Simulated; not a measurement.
# Band gap of CsGeBr3 (R3m) from density functionals to GW

Wanted: a ladder of band gaps for CsGeBr3 (R3m), from density functionals to G0W0.

Program: an electronic-structure code. Level of theory: density functionals, hybrids and G0W0, plane waves, PAW. Results are calculated unless marked as measured.

**1. Starting point**

Symmetry: R3m, No. 160, trigonal system. Conventional cell: a = 7.939 Å, b = 7.939 Å, c = 10.005 Å, α = 90.00°, β = 90.00°, γ = 120.00°. Cs has 12 Br at 3.97 to 4.09 Å nearest. Nearest to Ge lie 6 Br at 2.55 to 3.14 Å. Nearest to Br lie 2 Ge at 2.55 to 3.14 Å and 4 Cs at 3.97 to 4.09 Å. Farther neighbours and most contacts between anions are not listed.

The cell and positions are those that the Materials Project relaxed with its own functionals (PBE, PBE+U or r2SCAN), kept fixed. At the settings of the band run the largest force is still 0.17 eV/Å. Spin-orbit coupling is left out unless a step names it. The default PAW set here is soft_2. Its files were made with PBE.

**2. LDA on the 4×4×4 mesh**

This step: DFT, LDA, plane waves, PAW.

Contents of input.yaml:

```yaml
crystal:
  lattice:
    - [3.9692828316, 2.2916665113, 3.3349688208]
    - [-3.9692828316, 2.2916665113, 3.3349688208]
    - [0.0, -4.5833330226, 3.3349688208]
  atoms:
    - { symbol: Cs, position: [0.00130404, 0.00130404, 0.00130404] }
    - { symbol: Ge, position: [0.47708291, 0.47708291, 0.47708291] }
    - { symbol: Br, position: [0.02866813, 0.50547246, 0.50547246] }
    - { symbol: Br, position: [0.50547246, 0.50547246, 0.02866813] }
    - { symbol: Br, position: [0.50547246, 0.02866813, 0.50547246] }
kpoints:
  mp_grid: { grid: [4, 4, 4] }
  band_path:
    path:
      - [0.0, 0.0, 0.0]
      - [0.5, 0.5, 0.5]
      - [0.5185381913, 0.4814618087, 0.5]
      - [0.5, -0.4814618087, 0.4814618087]
      - [0.5, 0.0, 0.0]
      - [0.4907309044, -0.4907309044, 0.0]
      - [0.5092690956, 0.0, 0.4907309044]
      - [0.5, 0.0, 0.5]
    npoints: 1
hamiltonian:
  xc: lda
scf:
  occupations: { method: fixed }
  n_extra_bands: 5
output:
  forces: true
  stress: true
  eigenvalues: true
  write_density: true
  write_potential: true
  elf: true
  volumetric_format: npy
```

The run is started by

```bash
$ dft run input.yaml --threads 3 --pin off --max-ram 64512MiB --backend cuda --events-out ev --progress --plain --runs-dir out --devices 1 --max-vram 24GiB  # rebuilt from the run's record
```

Numbers of over 12 decimals in the logs are rounded to 6 here.

Log:

```text
scf.n_extra_bands = 5 over 22 filled bands (N_el = 44.0): the run solves 27 bands
GPUs: using 1 of 1 available (devices: 1).
Engine: dft, x86_64-unknown-linux-gnu
Pseudopotentials: kind: paw
Pseudopotential: Cs, paw, valence charge 9, recommended cutoff 420 eV (normal), Cs.paw
Pseudopotential: Ge, paw, valence charge 14, recommended cutoff 420 eV (normal), Ge.paw
Pseudopotential: Br, paw, valence charge 7, recommended cutoff 420 eV (normal), Br.paw
Functional definition: SPW92
  exchange = slater_x
  correlation = pw_c
device memory: the entry about to start is reckoned to put 1.5 GiB on a device that reports 74.3 GiB free (of which the cap on the GPU budget leaves the run 24.0 GiB)
GPU FFT provider: cuFFT
GPU libraries: cuBLAS 13.8.2, cuFFT 12.4.0, cuSOLVER 12.3.4
Crystal: 5 atoms, lattice volume = 182.015 Å³
Basis set: ecut = 420 eV, 3569 PW (Γ)
Bands: 27, of which v1, the nominal top of the filled ones, is band 22 counted from 1 (21 counted from 0)
Symmetry: 6 space group operations
Space group: R3m (ITA 160), of the structure as read, at distance tolerance 5.7e-5 Å
k-points: 13 of 64 (time reversal used)
Non-local potential: Cs, projectors of the file, l = 0: 3, l = 1: 2, l = 2: 2, l = 3: 2
Non-local potential: Ge, projectors of the file, l = 0: 2, l = 1: 2, l = 2: 3, l = 3: 1
Non-local potential: Br, projectors of the file, l = 0: 2, l = 1: 2, l = 2: 2
PAW form: soft (Blöchl's): semilocal exchange-correlation on the pseudo side does not see the compensation charge
PAW frozen core: Cs, regenerated for the run's functional, and the local potential with it (the file was generated under x = pbe(κ = 0.804, μ = 0.219515), c = pbe(β = 0.066725))
PAW frozen core: Ge, regenerated for the run's functional, and the local potential with it (the file was generated under x = pbe(κ = 0.804, μ = 0.219515), c = pbe(β = 0.066725))
PAW frozen core: Br, regenerated for the run's functional, and the local potential with it (the file was generated under x = pbe(κ = 0.804, μ = 0.219515), c = pbe(β = 0.066725))
PAW one-centre angular grid: Cs, 194 points (default); XC on 64 Gauss nodes
PAW one-centre angular grid: Ge, 590 points (default); XC on 64 Gauss nodes
PAW one-centre angular grid: Br, 110 points (default); XC on 64 Gauss nodes
Initial density: superposition of atomic densities (neutral atoms: chi_scale 0, normalization atom), corrected by the library's trained network
Initial wavefunctions: pseudopotential atomic-orbital guess
GPU buffer pool allocated for 64000 grid points (all kernels)
GPU transforms: local potential and band sums: pruned to the plane-wave sphere, on 40×40×40
Functional: x = slater, c = lda
SCF iter   1: F=—  HF=-17807.557321 eV  |F-HF|=—  |Δ(HF+E_count)|=         —  Δρ=3.68e-3  dr2=1.45e-2  ethr=1.77e-3  ⟨swp⟩=5.2  Hψ=1447  notcnv=0  defer=33
preconditioner: auto → Resta (q_TF=auto, 2.153 Å⁻¹)  ε∞=3.3  [insulator: Δε(μ)=1.125 eV  Ē_g=10.172 eV  n_scr=26 (ndim 8)  ℏωp=15.6 eV  f_vac=0.040  ε∞_Penn≈3.3]
SCF iter   2: F=—  HF=-17807.553095 eV  |F-HF|=—  |Δ(HF+E_count)|=   4.23e-3  Δρ=2.04e-3  dr2=5.23e-3  ethr=3.29e-5  ⟨swp⟩=2.0  Hψ=689  notcnv=0  defer=37
SCF iter   3: F=—  HF=-17807.552054 eV  |F-HF|=—  |Δ(HF+E_count)|=   1.04e-3  Δρ=3.02e-4  dr2=3.13e-4  ethr=1.19e-5  ⟨swp⟩=3.6  Hψ=576  notcnv=0  defer=36
SCF iter   4: F=—  HF=-17807.551952 eV  |F-HF|=—  |Δ(HF+E_count)|=   1.02e-4  Δρ=1.30e-4  dr2=4.99e-5  ethr=7.12e-7  ⟨swp⟩=2.0  Hψ=604  notcnv=0  defer=36
SCF iter   5: F=—  HF=-17807.551946 eV  |F-HF|=—  |Δ(HF+E_count)|=   5.28e-6  Δρ=7.12e-5  dr2=7.31e-6  ethr=1.13e-7  ⟨swp⟩=2.0  Hψ=637  notcnv=0  defer=29
SCF iter   6: F=—  HF=-17807.551939 eV  |F-HF|=—  |Δ(HF+E_count)|=   7.11e-6  Δρ=1.47e-5  dr2=7.68e-7  ethr=1.66e-8  ⟨swp⟩=2.0  Hψ=618  notcnv=0  defer=31
SCF iter   7: F=-17807.551939 eV  HF=-17807.551939 eV  |F-HF|=4.31e-9  |Δ(HF+E_count)|=   6.60e-8  Δρ=4.00e-6  dr2=5.58e-8  ethr=2.27e-10  ⟨swp⟩=17.2  Hψ=3580  notcnv=0
SCF 1 converged in 7 iterations: F = -17807.551939 eV  dr2 = 5.58e-8
[...]
device memory: the entry about to start is reckoned to put 1.7 GiB on a device that reports 74.2 GiB free (of which the cap on the GPU budget leaves the run 24.0 GiB)
NSCF: frozen V_eff on 8 k-points
SCF converged after 7 iterations
Free energy (F): -17807.551939 eV
Harris-Foulkes:  -17807.551939 eV  (|F-HF|=4.31e-9)
Internal energy: -17807.551939 eV  (E = F + TS)
E sigma→0 (E₀):  -17807.551939 eV
Fermi energy:    3.651433 eV
--- Per-component energies (eV) ---
  E_band       = -336.588681
  E_kinetic    = 651.784370
  E_local      = -4121.329082  (includes V_loc(G=0)·N_el)
  E_nonlocal   = 663.876139
  E_hartree    = 1669.377481
  E_xc         = -1030.405118
  E_vxc        = -504.501870  (∫ρ·V_xc dr)
  E_paw        = -13320.242690  (= ΣΔE_a)
  E_vpaw       = -365.174320  (= ΣTr[D̂ρ^β])
  E_aug_tail   = 0.000259  (compensation charges beyond the density's cutoff)
  E_ewald      = -2323.411715
  E_core_change = 2.798416  (= ΣΔE_core)
  E_smearing   = -0.000000  (= −TS)
  E_closure    = 0.000000  (closes the sum)
  Σ components = -17807.551939   (vs F -17807.551939, Δ=0.00e0)
--- Forces (eV/Å), atoms counted from 1 ---
  atom   1  Cs    -0.00000000     0.00000000    -0.00314547
  atom   2  Ge     0.00000000    -0.00000000     0.00189500
  atom   3  Br     0.02115478     0.01221372     0.00043881
  atom   4  Br    -0.00000000    -0.02442743     0.00043881
  atom   5  Br    -0.02115478     0.01221372     0.00043881
  max |Σ_I F_I| component: 6.60e-5 eV/Å
--- Stress (GPa, compression-positive) ---
       -1.819627      -0.000000      -0.000000
       -0.000000      -1.819627       0.000000
       -0.000000       0.000000      -1.684094
  P = ⅓ Tr σ = -1.7744 GPa (-17.744 kbar)
--- Band table (eV; the first three rows and the last of 13) ---
  k-point 0: bands = [... 18 lower, 1.3770, 1.5098, 1.5098, 1.5595, 6.4005, 7.3775, 7.3775, 7.7062, ... 1 higher]
  k-point 1: bands = [... 18 lower, 1.3085, 1.3115, 1.4363, 1.6542, 7.0623, 7.2433, 7.8113, 7.8782, ... 1 higher]
  k-point 2: bands = [... 18 lower, 1.2379, 1.2417, 1.3672, 2.1013, 5.7708, 7.9755, 8.2310, 8.5192, ... 1 higher]
  k-point 12: bands = [... 18 lower, 1.8746, 1.8746, 1.8916, 3.6514, 4.7746, 4.9848, 4.9848, 7.9704, ... 1 higher]
```

It took 3.3 s on 1 × NVIDIA H100 80GB HBM3 (shared by 3 runs) with 3 threads of AMD EPYC 7R13 (Zen 3), shared host; peak memory 0.94 GiB; 2.9 s of CPU time.

The column dr2 measures how far the density is from self-consistency, as an energy; F and HF (Harris–Foulkes) agree once it is small.

Numbers from this step:

```
pressure             : -1.774 GPa
gap                  : 1.123 eV
valence top at       : T
conduction bottom at : T
least direct gap     : 1.123 eV
```

Over mesh and listed points the gap is 1.123 eV, direct, at k = (0.500, 0.500, 0.500).

**3. PBE on the 4×4×4 mesh**

Levels along a band path and on the mesh show where this functional puts the band edges.

This step: DFT, PBE, plane waves, PAW.

input.yaml, the sections that differ from step 2:

```yaml
kpoints:
  mp_grid: { grid: [4, 4, 4] }
  band_path:
    path:
      - [[0.0, 0.0, 0.0], [0.5, 0.5, 0.5], [0.5185381912776, 0.4814618087224, 0.5]]
      - [[0.5000000000017, -0.481461808723, 0.4814618087213], [0.5000000000003, -8.921471206629e-13, 6.37240267667e-13], [0.0, 0.0, 0.0], [0.4907309043624, -0.4907309043624, 9.217444568505e-18]]
      - [[0.5092690956397, -2.832727177203e-13, 0.4907309043606], [0.5000000000009, -2.548597625659e-13, 0.4999999999994], [0.0, 0.0, 0.0]]
    npoints: 10
hamiltonian:
  xc: pbe
scf:
  occupations: { method: fermi_dirac, width: 0.02 }
  n_extra_bands: 5
# crystal, output: as in step 2
```

Log:

```text
[...]
GPUs: using 1 of 1 available (devices: 1).
[...]
GPU FFT provider: cuFFT
GPU libraries: cuBLAS 13.8.2, cuFFT 12.4.0, cuSOLVER 12.3.4
Crystal: 5 atoms, lattice volume = 182.015 Å³
Basis set: ecut = 420 eV, 3569 PW (Γ), exchange–correlation on 80×80×80 points (8 copies of the dense FFT grid, shifted against one another)
Bands: 27, of which v1, the nominal top of the filled ones, is band 22 counted from 1 (21 counted from 0)
Symmetry: 6 space group operations
[...]
k-points: 13 of 64 (time reversal used)
[...]
GPU buffer pool allocated for 64000 grid points (all kernels)
[...]
SCF iter   1: F=—  HF=-18320.940757 eV  |F-HF|=—  |Δ(HF+E_count)|=         —  Δρ=1.07e-3  dr2=2.96e-3  ethr=1.77e-3  ⟨swp⟩=9.1  Hψ=1920  notcnv=0
[...]
--- Forces (eV/Å), atoms counted from 1 ---
  atom   1  Cs    -0.00000000     0.00000000    -0.00254220
  atom   2  Ge     0.00000000    -0.00000000     0.16995860
  atom   3  Br    -0.09123699    -0.05267570    -0.05579937
  atom   4  Br    -0.00000000     0.10535141    -0.05579937
  atom   5  Br     0.09123699    -0.05267570    -0.05579937
  max |Σ_I F_I| component: 1.83e-5 eV/Å
--- Stress (GPa, compression-positive) ---
        0.967873       0.000000       0.000000
        0.000000       0.967873       0.000000
        0.000000       0.000000       0.975134
  P = ⅓ Tr σ = 0.9703 GPa (9.703 kbar)
--- Band table (eV; the first three rows and the last of 13) ---
  k-point 0: bands = [... 18 lower, 1.6646, 1.7952, 1.7952, 1.8502, 7.0819, 7.9391, 7.9391, 8.1683, ... 1 higher]
  k-point 1: bands = [... 18 lower, 1.6043, 1.6057, 1.7252, 1.9649, 7.6248, 7.7559, 8.3704, 8.4190, ... 1 higher]
  k-point 2: bands = [... 18 lower, 1.5365, 1.5388, 1.6598, 2.4388, 6.1924, 8.5539, 8.6794, 8.9903, ... 1 higher]
  k-point 12: bands = [... 18 lower, 2.1484, 2.1484, 2.1643, 4.0210, 5.2329, 5.4342, 5.4342, 8.5895, ... 1 higher]
[key lines of the parts left out:]
SCF converged after 6 iterations
Free energy (F): -18320.941218 eV
Fermi energy:    4.626920 eV
```

It took 11 s on 1 × NVIDIA H100 80GB HBM3 (shared by 3 runs) with 3 threads; peak memory 1 GiB.

Numbers from this step:

```
pressure             : 0.9703 GPa
filled bands         : 22
gap                  : 1.212 eV
valence top at       : T
conduction bottom at : T
least direct gap     : 1.212 eV
```

Over mesh and path the gap is 1.212 eV, direct, at k = (0.500, 0.500, 0.500). PBE against LDA: 1.212 − 1.123 = +0.089 eV, with the same mesh, files and cutoff, and both edges at the same k points.

**4. PBE+SOC on the 4×4×4 mesh**

This run has two-component orbitals with spin-orbit coupling.

This step: DFT, PBE with spin-orbit coupling, plane waves, PAW.

input.yaml, the sections that differ from step 3:

```yaml
kpoints:
  mp_grid: { grid: [4, 4, 4] }
  band_path:
    path:
      - [0.0, 0.0, 0.0]
      - [0.5, 0.5, 0.5]
      - [0.5185381913, 0.4814618087, 0.5]
      - [0.5, -0.4814618087, 0.4814618087]
      - [0.5, 0.0, 0.0]
      - [0.4907309044, -0.4907309044, 0.0]
      - [0.5092690956, 0.0, 0.4907309044]
      - [0.5, 0.0, 0.5]
    npoints: 1
scf:
  occupations: { method: fermi_dirac, width: 0.02 }
  n_extra_bands: 10
magnetization:
  noncollinear: true
  spin_orbit: true
output:
  forces: true
  stress: true
  eigenvalues: true
# crystal, hamiltonian: as in step 3
```

Log:

```text
[...]
GPUs: using 1 of 1 available (devices: 1).
[...]
non-collinear run that drives no moment, with spin-orbit: no starting moment large enough to seed its density (crystal.atoms[].spin), no starting occupations that ask for one, no magnetisation constraint and no magnetic field, so the semilocal B_xc is pinned to zero
[...]
k-point 0: bands = [... 40 lower, 1.9656, 1.9656, 2.0001, 2.0001, 7.0813, 7.0813, 7.9357, 7.9357, ... 6 higher]
  k-point 1: bands = [... 40 lower, 1.7761, 1.8499, 1.9947, 2.1064, 7.6092, 7.6344, 7.7514, 7.7591, ... 6 higher]
  k-point 2: bands = [... 40 lower, 1.7478, 1.7478, 2.4691, 2.4691, 6.1935, 6.1935, 8.5471, 8.5471, ... 6 higher]
  k-point 12: bands = [... 40 lower, 2.2554, 2.2554, 4.0387, 4.0387, 5.2119, 5.2119, 5.4138, 5.4138, ... 6 higher]
[key lines of the parts left out:]
SCF converged after 8 iterations
Magnetization: |M| = 0.0000 μB,  M = (+0.0000, +0.0000, +0.0000) μB
Free energy (F): -18326.371849 eV
Fermi energy:    4.625289 eV
P = ⅓ Tr σ = 0.9779 GPa (9.779 kbar)
```

Run time: 4.5 s. Hardware: 1 × NVIDIA H100 80GB HBM3 (shared by 3 runs) with 3 threads; peak memory 1.1 GiB; 5.5 s of CPU time.

This step gave:

* pressure: 0.9779 GPa
* gap: 1.173 eV
* valence top at: T
* conduction bottom at: T
* least direct gap: 1.173 eV

Over mesh and listed points the gap is 1.173 eV, direct, at k = (0.500, 0.500, 0.500). PBE+SOC against PBE: 1.173 − 1.212 = −0.039 eV, with the same mesh, set of files (read in its fully relativistic form for the spin-orbit run) and cutoff, and both edges at the same k points. The spin-orbit run sees mesh and listed points alone, so its gap is an upper bound: the coupling can move an edge off these points, the more so as this crystal has no centre of inversion, and the change over the zone, its sign included where it is small, is not known.

**5. r2SCAN on the 4×4×4 mesh**

r2SCAN is a meta-GGA: it depends on the kinetic-energy density as well as on the density and its gradient.

This step: DFT, r2SCAN, plane waves, PAW.

Changes to input.yaml since step 4:

```diff
@@ -25,9 +25,6 @@
 hamiltonian:
-  xc: pbe
+  xc: r2scan
 scf:
-  occupations: { method: fermi_dirac, width: 0.02 }
-  n_extra_bands: 10
-magnetization:
-  noncollinear: true
-  spin_orbit: true
+  occupations: { method: fixed }
+  n_extra_bands: 5
 output:
@@ -36 +33,5 @@
   eigenvalues: true
+  write_density: true
+  write_potential: true
+  elf: true
+  volumetric_format: npy
```

Log:

```text
[...]
GPUs: using 1 of 1 available (devices: 1).
[...]
GPU FFT provider: cuFFT
GPU libraries: cuBLAS 13.8.2, cuFFT 12.4.0, cuSOLVER 12.3.4
Crystal: 5 atoms, lattice volume = 182.015 Å³
Basis set: ecut = 500 eV, 4639 PW (Γ), exchange–correlation on 180×180×180 points (64 copies of the dense FFT grid, shifted against one another)
[...]
k-point 0: bands = [... 18 lower, 1.2579, 1.3914, 1.3914, 1.4637, 7.3574, 8.0566, 8.0566, 8.3229, ... 1 higher]
  k-point 1: bands = [... 18 lower, 1.2017, 1.2024, 1.3215, 1.6090, 7.7230, 8.0192, 8.5100, 8.5483, ... 1 higher]
  k-point 2: bands = [... 18 lower, 1.1308, 1.1377, 1.2558, 2.1375, 6.2344, 8.7417, 8.8726, 9.1191, ... 1 higher]
  k-point 12: bands = [... 18 lower, 1.7522, 1.7522, 1.7678, 3.8131, 5.3011, 5.4877, 5.4877, 8.9250, ... 1 higher]
[key lines of the parts left out:]
SCF converged after 6 iterations
Free energy (F): -18373.592927 eV
Fermi energy:    3.813063 eV
P = ⅓ Tr σ = 0.1233 GPa (1.233 kbar)
```

Elapsed: 5.7 s, on 1 × NVIDIA H100 80GB HBM3 (shared by 3 runs) with 3 threads; peak memory 1.2 GiB; 4.2 s of CPU time.

This step gave:

```
pressure             : 0.1233 GPa
gap                  : 1.488 eV
valence top at       : T
conduction bottom at : T
least direct gap     : 1.488 eV
```

Over mesh and listed points the gap is 1.488 eV, direct, at k = (0.500, 0.500, 0.500). r2SCAN against PBE: 1.488 − 1.212 = +0.276 eV. The runs also differ in plane-wave cutoff (420 eV and 500 eV), so how much of this comes from the functional alone is not known.

**6. HSE06 on the 4×4×4 mesh**

HSE06 mixes in a quarter of exact exchange at short range.

This step: DFT, HSE06, plane waves, PAW.

Changes to input.yaml since step 5:

```diff
@@ -25,3 +25,3 @@
 hamiltonian:
-  xc: r2scan
+  xc: hse06
 scf:
```

Log:

```text
[...]
P = ⅓ Tr σ = 0.4198 GPa (4.198 kbar)
--- Band table (eV; the first three rows and the last of 13) ---
  k-point 0: bands = [... 18 lower, 0.7824, 0.9581, 0.9581, 1.0309, 7.3940, 8.2450, 8.2450, 8.5435, ... 1 higher]
  k-point 1: bands = [... 18 lower, 0.7265, 0.7556, 0.8796, 1.2289, 8.0080, 8.1146, 8.6961, 8.7479, ... 1 higher]
  k-point 2: bands = [... 18 lower, 0.6622, 0.6728, 0.8066, 1.8504, 6.4910, 8.9326, 9.1386, 9.4122, ... 1 higher]
  k-point 12: bands = [... 18 lower, 1.3125, 1.3125, 1.3243, 3.6594, 5.4783, 5.6745, 5.6745, 8.9298, ... 1 higher]
[key lines of the parts left out:]
Free energy (F): -18332.392479 eV
Fermi energy:    3.659353 eV
```

Elapsed: 39 s, on 1 × NVIDIA H100 80GB HBM3 (shared by 3 runs) with 3 threads; peak memory 3.4 GiB.

This step gave:

- gap: 1.819 eV
- valence top at: T
- conduction bottom at: T
- least direct gap: 1.819 eV
- exact-exchange fraction: 0.25

Over mesh and listed points the gap is 1.819 eV, direct, at k = (0.500, 0.500, 0.500). HSE06 against PBE: 1.819 − 1.212 = +0.607 eV, with the same mesh, files and cutoff, and both edges at the same k points. The program's warnings for this run: stress exchange threshold loose; stress scf threshold loose.

**7. PBE0 on the 4×4×4 mesh**

PBE0 mixes in a quarter of exact exchange at all distances.

This step: DFT, PBE0, plane waves, PAW.

Changes to input.yaml since step 6:

```diff
@@ -25,3 +25,3 @@
 hamiltonian:
-  xc: hse06
+  xc: pbe0
 scf:
```

Log:

```text
[...]
GPUs: using 1 of 1 available (devices: 1).
[...]
GPU FFT provider: cuFFT
GPU libraries: cuBLAS 13.8.2, cuFFT 12.4.0, cuSOLVER 12.3.4
Crystal: 5 atoms, lattice volume = 182.015 Å³
Basis set: ecut = 420 eV, 3569 PW (Γ), exchange–correlation on 80×80×80 points (8 copies of the dense FFT grid, shifted against one another)
[...]
P = ⅓ Tr σ = 0.4005 GPa (4.005 kbar)
--- Band table (eV; the first three rows and the last of 13) ---
  k-point 0: bands = [... 18 lower, 0.3915, 0.5722, 0.5722, 0.6432, 7.7246, 8.5925, 8.5925, 8.9017, ... 1 higher]
  k-point 1: bands = [... 18 lower, 0.3330, 0.3666, 0.4913, 0.8466, 8.3569, 8.4686, 9.0461, 9.1018, ... 1 higher]
  k-point 2: bands = [... 18 lower, 0.2657, 0.2812, 0.4161, 1.4843, 6.8298, 9.2887, 9.5110, 9.7787, ... 1 higher]
  k-point 12: bands = [... 18 lower, 0.9318, 0.9318, 0.9436, 3.3345, 5.7951, 5.9969, 5.9969, 9.2774, ... 1 higher]
[key lines of the parts left out:]
Free energy (F): -18331.126241 eV
Fermi energy:    3.334518 eV
```

Wall time 34 s (1 × NVIDIA H100 80GB HBM3 (shared by 3 runs) with 3 threads); peak memory 3.4 GiB.

Numbers from this step:

```
gap                     : 2.461 eV
valence top at          : T
conduction bottom at    : T
least direct gap        : 2.461 eV
exact-exchange fraction : 0.25
```

Over mesh and listed points the gap is 2.461 eV, direct, at k = (0.500, 0.500, 0.500). PBE0 against HSE06: 2.461 − 1.819 = +0.642 eV, with the same mesh, files and cutoff, and both edges at the same k points. The program's warnings for this run: stress exchange threshold loose; stress scf threshold loose.

(Continued in part 2 of 2.)

[Paths, hosts, dates, memory and timing lines, banners, echoed tables and standing remarks are left out of the program output.]

[Logs are printed without paths, hosts, clocks, repeated set-up lines and the standing remarks that a program may print on its own settings, such as how far it seeks lower states.]

[Runs of the session that timed out or met a known fault of the program may be left out.]

[Cells called generated may have been cut or substituted from an entry of the Crystallography Open Database or the Materials Project.]

[Hosts, paths, dates, database ids (printed as entryN), source tags and the programs' standing remarks are cut or masked in the printed files.]

[Where an RPA ε∞ is given, it is that of the G0W0 mesh and is not shown converged in it. Names of k-points follow the symmetry that the program found, which can be lower than the space group named. Band edges on a path are those of the sampled points; other points can move an edge, and change direct to indirect where valleys lie close.]

[Hybrid gaps are those of their k-mesh and are not shown converged in it.]
